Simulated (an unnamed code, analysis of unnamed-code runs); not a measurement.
## hole on Cl: energy with the carrier kept on the first site against fraction of the hop, fitted and tested on a withheld row

System: hole on Cl, 16 Li, 8 Zn and 32 Cl in the cell. Cell as run: a = 10.232, b = 10.232, c = 10.232 Å, angles 90.0, 90.0, 90.0°, 56 atoms. From the study “Li2ZnCl4 (Fd-3m): a line between two Cl sites for an added hole”.

Method: energies of the points on the straight line between the two relaxed structures, PBEsol+U (Cl p 6.0 eV); PAW set soft_1 (analysis of the unnamed code runs 0.2.0). Settings shared by all rows: cutoff 420 eV, 1×1×1 k-mesh, smearing width 0.01 eV. The cell carries charge +1 in a uniform background. A straight line need not be the lowest path, so the true barrier at this U can be lower, or higher if the ends can still break their symmetry; the top can also fall between the computed points, which would raise it.

Atoms on the straight line between the two relaxed structures; the second site's minimum lies at 0.000 eV.

The table, with one value held back:

| fraction of the hop | energy with the carrier kept on the first site (eV) |
| --- | --- |
| 0 | 0.000 |
| 0.125 | 0.049 |
| 0.25 | 0.186 |
| 0.375 | 0.399 |
| 0.5 | ? |
| 0.625 | 1.007 |

Choose a law, fit it, and give the withheld energy with the carrier kept on the first site (fraction of the hop = 0.5).

**Law.** A carrier kept on its first site sees a nearly harmonic surface as the atoms move towards the structure of the second site, so its energy rises as λ x² from the minimum, with a cubic term for anharmonicity. In symbols, E = c2 x² + c3 x³, with energy with the carrier kept on the first site in eV.

**Fit.** Least squares on 4 rows gives c2 = 3.23267 and c3 = -1.04779.

| fraction of the hop | computed | fit | computed − fit |
| --- | --- | --- | --- |
| 0.125 | 0.049 | 0.0485 | 0.0005 |
| 0.25 | 0.186 | 0.1857 | 0.0003 |
| 0.375 | 0.399 | 0.3993 | -0.0003 |
| 0.625 | 1.007 | 1.0070 | 0.0000 |

Carried on to x = 1 the fit gives c2 + c3 = 2.18 eV, an estimate of the reorganisation energy beyond the rows computed; at x = 1/2 it gives 0.677 eV.

**Prediction.** At fraction of the hop = 0.5 the law predicts 0.6772 eV. The computed value is 0.676 eV, 0.0012 below the prediction (0.2 % of it). The row lies between fitted rows, so this is an interpolation. The miss is 3.3 times the rms residual of the fit, 0.0004.

Measured cost of this study's runs, whether or not they are used above (unnamed code, Li2ZnCl4, 56 atoms, k-mesh 1×1×1, cutoff 420 eV), all on 4 threads of Intel Xeon Platinum 8488C (Sapphire Rapids), shared host:

| run | level | charge | runs | wall time |
| --- | --- | --- | --- | --- |
| relaxation of atoms | PBEsol+U | 0 | 1 | 18 s |
| relaxation of atoms | PBEsol+U, spin-polarised | +1 | 2 | 2.4 to 3.4 min each |
| SCF, from a saved state | PBEsol+U, spin-polarised | +1 | 10 | 42 s to 3.9 min each |
| SCF | PBEsol+U, spin-polarised | +1 | 1 | 77 s |

Each time is that of one step. Some steps read the files of earlier runs, which need not all be listed here.

[Hosts, paths, dates, database ids (printed as entryN), source tags and the programs' standing remarks are cut or masked in the printed files.]
